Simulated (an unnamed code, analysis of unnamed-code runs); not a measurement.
# LiBr (Fm-3m): V_Li, q = −1, part 2 of 2

One charge state (−1) of a vacancy in LiBr (Fm-3m), run in a cell of 54 host atoms with 1 Li taken out.

unnamed code; plane-wave PAW DFT, PBE; relaxation and single points of a defect supercell at fixed charge in a uniform background.

So far: Starting point; Relaxation, PBE.

### Step 3. Single point on the relaxed structure

Level of this step: plane-wave PAW DFT, PBE; single point of a charged defect supercell on the structure relaxed with PBE (unnamed code).

Defect states can disperse in a cell of this size, so the energy is taken again at a 2×2×2 shifted mesh, on the relaxed structure. This run also reports how far each state near the gap is spread.

The sampling is now a 2×2×2 shifted mesh.

Input file qm1.point/input.yaml:

```yaml
crystal:
  checkpoint: "../qm1.relax_smeared.run"
  host: checkpoint
total_charge: -1
basis:
  ecutwfc: 420
  xc_grid: 2
hamiltonian:
  xc: pbe
kpoints:
  mp_grid: { grid: [2, 2, 2], shift: [0.5, 0.5, 0.5] }
scf:
  occupations: { method: fermi_dirac, width: 0.01 }
  max_iter: 80
output:
  forces: true
  eigenvalues: true
  charged_corrections:
    epsilon: 3.56
    static_epsilon: 12.63
    defect_position: [0.666667, 0.666667, 0.333333]
  eigenstates: { localisation: true }
  populations: true
  band_densities: [{ bands: [v1, v1] }, { bands: [c1, c1] }]
  write_density: true
  write_potential: true
  volumetric_format: npy
checkpoint:
  read: "../qm1.relax_smeared.run"
  write: "../qm1.point.run"
  compress: false
  write_wavefunctions: false
  write_every: 100000
```

The run is started by

```sh
> dft run input.yaml --threads 4 --pin off --max-ram 7536MiB --backend cpu --events-out ev --progress --plain --runs-dir out
```

Numbers of over 12 decimals in the logs are rounded to 6 here.

The log of the run:

```text
[...]
crystal.checkpoint: the structure is that of <dir>, a `relax` run, at its step 4: its result, under pbe at a charge of -1 e; 53 atoms read, 0 with a starting moment; crystal.structure_sha256 for this input is
[...]
Crystal: 53 atoms, lattice volume = 1128.480 Å³
Basis set: ecut = 420 eV, 22123 PW (Γ), exchange–correlation on 160×160×160 points (8 copies of the dense FFT grid, shifted against one another)
Bands: 187, of which v1, the nominal top of the filled ones, is band 134 counted from 1 (133 counted from 0)
Symmetry: 1 space group operations
[...]
k-points: 4 of 8 (time reversal used)
[...]
SCF iter   1: F=—  HF=-80545.286039 eV  |F-HF|=—  |Δ(HF+E_count)|=         —  Δρ=1.46e-3  dr2=4.52e-2  ethr=9.73e-6  ⟨swp⟩=13.5  Hψ=8186  notcnv=0  defer=47
eigensolver tolerance schedule calibrated: the retry pair's looser diagonalisation under-reported the residual by θ = 0.42 (0.17/decade); [...]
[...]
SCF iter   2: F=—  HF=-80545.274695 eV  |F-HF|=—  |Δ(HF+E_count)|=   1.13e-2  Δρ=6.01e-4  dr2=7.75e-3  ethr=5.90e-6  ⟨swp⟩=2.0  Hψ=1285  notcnv=0  defer=191
[...]
SCF iter   6: F=-80545.275164 eV  HF=-80545.275164 eV  |F-HF|=4.58e-9  |Δ(HF+E_count)|=   2.27e-7  Δρ=7.60e-7  dr2=1.39e-8  ethr=1.30e-11  ⟨swp⟩=8.2  Hψ=4089  notcnv=0
SCF 1 converged in 6 iterations: F = -80545.275164 eV  dr2 = 1.39e-8
[...]
SCF converged after 6 iterations
Free energy (F): -80545.275164 eV
[...]
Internal energy: -80545.275164 eV  (E = F + TS)
E sigma→0 (E₀):  -80545.275164 eV
Fermi energy:    4.535061 eV
[...]
--- Forces (eV/Å), atoms counted from 1 ---
  atom   1  Li    -0.00241388    -0.00064103     0.00898792
  atom   2  Br    -0.00045741    -0.00056936    -0.00191548
  [... 6 atoms left out ...]
  atom   9  Li    -0.00171976    -0.00011257    -0.00203112
  [... 3 atoms left out ...]
  atom  13  Li    -0.00196466     0.00100023    -0.00146565
  [... 14 atoms left out ...]
  atom  28  Br     0.00248854     0.00281934     0.03863470
  [... 3 atoms left out ...]
  atom  32  Br    -0.00008149     0.03936482     0.00028613
  atom  33  Li    -0.00373098    -0.00116236    -0.00103492
  atom  34  Br    -0.03729927     0.00116798    -0.00095515
  [... 9 atoms left out ...]
  atom  44  Br     0.04217633    -0.00157101     0.00194531
  [... 1 atom left out ...]
  atom  46  Br    -0.00076756    -0.04093712    -0.00265264
  [... 2 atoms left out ...]
  atom  49  Li    -0.00249085     0.00347074    -0.00025662
  atom  50  Br     0.00037757    -0.00110075    -0.03739665
  [... 3 atoms left out ...]
  max |Σ_I F_I| component: 2.32e-6 eV/Å
--- Charged-cell corrections in eV (Makov–Payne, q = -1.000 e, ε = 3.560 of the electrons, 12.630 with the ions) ---
[...]
E_corr1          = +0.561065  (monopole, q²α_M/2εL)
  F Makov-Payne    = n/a  (the rows are of the electrons' constant alone; dft place-levels tells what screens the charge)
[...]
--- Band table (eV) ---
[...]
[... further k-points left out ...]
--- Löwdin populations: 53 sites ---
  site symbol       q [e]
     0     Li      2.3864
     1     Br      7.5661
  [... 6 atoms left out ...]
     8     Li      2.3803
  [... 3 atoms left out ...]
    12     Li      2.3803
  [... 14 atoms left out ...]
    27     Br      7.5713
  [... 3 atoms left out ...]
    31     Br      7.5712
    32     Li      2.3803
    33     Br      7.5712
  [... 9 atoms left out ...]
    43     Br      7.5713
  [... 1 atom left out ...]
    45     Br      7.5712
  [... 2 atoms left out ...]
    48     Li      2.3803
    49     Br      7.5713
  [... 3 atoms left out ...]
  spilling = 0.006577 (of n_electrons = 268.000000)
--- Band densities, each state counted as filled ---
  window                                       electrons  max residual (eV)  cut levels
  bands: [v1, v1]                               2.000000             2.3e-9           1
  bands: [c1, c1]                               2.000000             3.2e-4           0
```

The job ended after 67 s (4 threads of Arm Neoverse V2, shared host; peak memory 3.7 GiB).

Reading the cycles: dr2 is the Hartree energy of the density residual (eV), the measure of convergence; HF is the Harris–Foulkes estimate of the energy, which meets the free energy F at convergence.

Under PBE at a 2×2×2 shifted mesh the largest force component on this structure is 0.04 eV/Å.

States next to the filling edge at the first k-point, on the run's own zero (eigenstates.tsv). The participation number counts the atoms that a state is spread over, of 53; bands count from 0.

```tsv
spin	band	energy (eV)	occupation	participation	largest share on	share
both	128	1.779	2.00	15.5	Br6	0.17
both	129	1.779	2.00	15.5	Br6	0.17
both	130	1.871	2.00	14.0	Br46	0.15
both	131	1.872	2.00	14.0	Br34	0.15
both	132	1.936	2.00	25.2	Br28	0.07
both	133	1.936	2.00	25.2	Br44	0.07
both	134	7.110	0.00	51.6	Li17	0.02
both	135	7.625	0.00	51.4	Li31	0.02
both	136	7.876	0.00	49.3	Li5	0.03
both	137	8.004	0.00	46.9	Li5	0.03
both	138	8.005	0.00	46.9	Br40	0.03
```

Under PBE at the first k-point of a 2×2×2 shifted mesh, the highest filled state is spread over 25 of 53 atoms, and the lowest empty one, 5.17 eV above it, is spread over 52 of 53 atoms.

Löwdin populations of the atoms near the centre, and their excess over far atoms of the same element, which can also hold differences between inequivalent host sites (the log counts sites from 0):

```tsv
atom	distance from the centre (Å)	electrons	excess
Br28	2.85	7.571	0.005
Br44	2.85	7.571	0.005
Br50	2.85	7.571	0.005
Br32	2.85	7.571	0.005
Br34	2.85	7.571	0.005
Br46	2.86	7.571	0.005
Li33	3.80	2.380	-0.003
Li9	3.80	2.380	-0.003
```

Smooth density of the highest filled band in the ac plane at fractional y = 0.667, through the centre, with atoms of Li within 0.45 Å of it.

Ten even steps from '0' (0.00 × 1e-3 Å⁻³) to '9' (1.55 × 1e-3 Å⁻³), each cell a mean:
```
000111100000000001100000000000000
011112221000000012221000000122100
011101233100000001221000100123210
012200023210011000121000110002210
012321011210123210011001221000110
002332111110013221000001232100000
000122211100001110000000112110000
000000000000000000000000000000000
000000000000000011110000000000000
000001221000000134542000000122210
000001232100000125874111110123310
011100012100122223675223431001210
012210001000246542343224886200100
012321100000147874211112699621000
001111100000023554210000256531000
000000000000001122100000012221000
000000010000000133310000012332100
000011222100001247852100013576420
000001123200000126995211222468631
001100012100011002575323543234431
002221000000123200122213686311110
001332100000023321001002576420000
000111100000011211000000233310000
000000000000000000000000001100000
```
Columns run along a (11.7 Å), rows up along c (11.7 Å). Atoms in or near the plane, at fractional coordinates: Li at (0.99, 0.01), Li at (0.99, 0.33), Li at (0.00, 0.67), Li at (0.33, 0.00), Li at (0.34, 0.33), Li at (0.34, 0.66), Li at (0.67, 0.01), Li at (0.67, 0.66).

Smooth density of the lowest empty band in the ac plane at fractional y = 0.667, through the centre, with atoms of Li within 0.45 Å of it.

Ten steps, logarithmic in the rise over the least value, from '0' (0.56 × 1e-3 Å⁻³) to '9' (5.24 × 1e-3 Å⁻³), each cell a mean:
```
778887778778767776777676677666776
888887777887788876677887887766677
888888777788888877667788888766677
778888877777777777777777777777777
777778888887776777888877777778888
887777888888776667888887766778888
788777888877776667777777776678877
977877788789767666775886777677769
977887777769856666665697677667776
778887767776556665556545677666677
778887766667666654445566777665567
677777776666666554322345666666666
766677777766654443211123455677777
777667788776654322110000134567777
677777788765565421000000013466656
868877788779756542000000002356559
867887778768746653100000001245656
678887777777667664310000111124566
777887766677777765432110112234556
667777777666666666654432123445556
666667787777655667766554333556666
776667888877765567776665544566666
677777788766776666775655665566657
967877788699777766776896666667669
```
Columns run along a (11.7 Å), rows up along c (11.7 Å). Atoms in or near the plane, at fractional coordinates: Li at (0.99, 0.01), Li at (0.99, 0.33), Li at (0.00, 0.67), Li at (0.33, 0.00), Li at (0.34, 0.33), Li at (0.34, 0.66), Li at (0.67, 0.01), Li at (0.67, 0.66).

Electrostatic potential energy in the ac plane at fractional y = 0.667, through the centre, with atoms of Li within 0.45 Å of it. With pseudopotentials it is smooth inside the atoms' cores, unlike the true potential.

Ten even steps from '0' (-24 eV) to '9' (9 eV), each cell a mean:
```
126899998730158999987411589999873
667899999876568899998876788999988
988999999998888999999998889999999
999999999999999999999999999999999
999999999999999999999999999999999
899999998888999999888889999998888
478999988645789999875457899998743
027899998400268999873003789998730
015899998730048899986200589999873
657889999876468899998754688999988
888899999998888999999988889999999
999999999999999999999999999999999
999999999999999999999999999999999
899999988878899999999999999998878
578999987534689999999999999998743
037899998500168999999999999998720
026899998741047899999999999999862
667899999986568899999999999999987
888899999998888999999999999999999
999999999999999999999999999999999
999999999999999999999999999999999
899999988888999999887789999998877
478999987434789999873236899998632
037899987300278999873002689998720
```
Columns run along a (11.7 Å; values clipped at the 3rd and 97th percentile), rows up along c (11.7 Å). Atoms in or near the plane, at fractional coordinates: Li at (0.99, 0.01), Li at (0.99, 0.33), Li at (0.00, 0.67), Li at (0.33, 0.00), Li at (0.34, 0.33), Li at (0.34, 0.66), Li at (0.67, 0.01), Li at (0.67, 0.66).

From the caveats of place-levels on the PBE run of this state at a 2×2×2 shifted mesh, each cut to its opening words:

- charge −1: it parts from the run at its places by a charge that spreads by about 3.6 Å along one vector (1.7 Å or more is wide), by its potential at epsilon 3.56, taken [...]
- charge −1: its alignment with the host at atomic sites is doubtful: the cell is too small to show whether the defect's potential has decayed: take a larger one

### Step 4. Summary of results

```json
{"charge": "−1", "total moment": "none, the run has no spin polarisation", "energy gained in the first finished relaxation of this state as set up": "0.42 eV, from the randomly displaced start", "largest displacement from the ideal sites": "0.10 Å", "atoms nearest to the centre": "Br 2.85, Br 2.85, Br 2.85, Br 2.85, Br 2.85, Br 2.86 Å", "highest filled state at the first k-point": "spread over 25 of 53 atoms", "lowest empty state at the first k-point": "5.17 eV above it, spread over 52 of 53 atoms"}
```

What this shows: At charge −1 the cell relaxes by 0.42 eV from its start (a figure that depends in part on that start) in its first finished relaxation; after the last one (PBE) atoms stand up to 0.10 Å from the ideal sites; at the first k-point the highest filled state is spread over 25 of 53 atoms and the lowest empty one lies 5.17 eV above it. place-levels (PBE) holds charge −1 at 0 μB, and puts (0/−1) at 0.18 eV above the valence top, with a gap of 4.91 eV. The energy fell by 0.416 eV from the randomly displaced start; against the sites as typed, Br46 ends farthest off, by 0.10 Å, once the mean shift is taken out. Against a neutral run at the same places, place-levels reads the difference in charge as wide (3.65 Å where it is widest against the cell, wide from 1.65 Å); the carrier so read can be that of either run. Keep in mind: PBE makes the gap too small and tends to spread out bound carriers.

[Logs are printed without paths, hosts, clocks, repeated set-up lines and the standing remarks that a program may print on its own settings, such as how far it seeks lower states.]

[Hosts, paths, dates, database ids (printed as entryN), source tags and the programs' standing remarks are cut or masked in the printed files.]

[A defect's name tells the site on which it was built; relaxed atoms can leave that site.]

[For some hosts the program warned that the k-mesh of the response run may be too coarse for force constants and the static dielectric constant; such warnings are not shown here.]
